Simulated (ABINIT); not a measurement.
TiO2 (Anatase), treated twice.

The structure is tetragonal, space group I4_1/amd (No. 141). Conventional cell: a = 3.784 Å, b = 3.784 Å, c = 9.515 Å, α = 90.00°, β = 90.00°, γ = 90.00°. Ti has 6 O at 1.93 to 1.98 Å nearest. Nearest to O lie 3 Ti at 1.93 to 1.98 Å. Farther neighbours and most contacts between anions are not listed.

```xyz
6
Lattice="-1.8921 1.8921 4.7573 1.8921 -1.8921 4.7573 1.8921 1.8921 -4.7573" Properties=species:S:1:pos:R:3 pbc="T T T"
Ti    0.0000    0.0000    0.0000
Ti    0.0000    1.8921    2.3786
O     0.0000    0.0000    1.9800
O     0.0000    1.8921    4.3586
O     0.0000    1.8921    0.3987
O     0.0000    0.0000    7.5346
```

The cell and positions come from the Crystallography Open Database and are kept as given unless a step says otherwise.

The first (ABINIT, G0W0 on PBE, norm-conserving files, 4×4×4 mesh, 106 bands, screening to 130.6 eV, Godby-Needs plasmon pole) moved the gap on the mesh from 2.19 eV to 3.71 eV.

What gap does the second give (ABINIT, evGW0 on PBE, norm-conserving files, 4×4×4 mesh, 106 bands, screening to 130.6 eV, Godby-Needs plasmon pole, carried to self-consistency)?

4.05 eV, that is +0.34 eV from the first. Updating the levels in G widens the gap a little.

Measured cost of this study's runs, whether or not they are used above (ABINIT, PBE, TiO2, 6 atoms, cutoff 38 Ha), on shared hosts:

| run | k-mesh | bands | screening cutoff | frequencies | hardware | runs | wall time |
| --- | --- | --- | --- | --- | --- | --- | --- |
| SCF | 8×8×8 | – | – | – | 8 MPI ranks of Arm Neoverse V2 | 1 | 1.9 min |
| states at fixed density | 4×4×4 | 116 | – | – | 8 MPI ranks of Arm Neoverse V2 | 1 | 43 s |
| screening | 4×4×4 | 106 | 4.8 Ha | plasmon pole | 4 MPI ranks × 2 threads of Arm Neoverse V2 | 1 | 24 min |
| G0W0 self-energy | 4×4×4 | 106 | 4.8 Ha | plasmon pole | 8 MPI ranks of Arm Neoverse V2 | 1 | 24 s |
| evGW0 self-energy, one cycle | 4×4×4 | 106 | 4.8 Ha | plasmon pole | 8 MPI ranks of Arm Neoverse V2 | 4 | 10 to 11 min each |

Each time is that of one step. Some steps read the files of earlier runs, which need not all be listed here.

[Paths, hosts, dates, memory and timing lines, banners, echoed tables and standing remarks are left out of the program output.]

[Logs are printed without paths, hosts, clocks, repeated set-up lines and the standing remarks that a program may print on its own settings, such as how far it seeks lower states.]

[Runs of the session that timed out or met a known fault of the program may be left out.]

[Hosts, paths, dates, database ids (printed as entryN), source tags and the programs' standing remarks are cut or masked in the printed files.]

[G0W0 gaps are taken among the corrected bands and points alone; a level outside them can change the order at an edge.]

[Where the unnamed code stands beside ABINIT at settings called matched, ABINIT's density can come from a denser mesh and the files from another edition; pairs whose starting gaps differed by over 0.03 eV were left out, so agreement reads better than it is.]
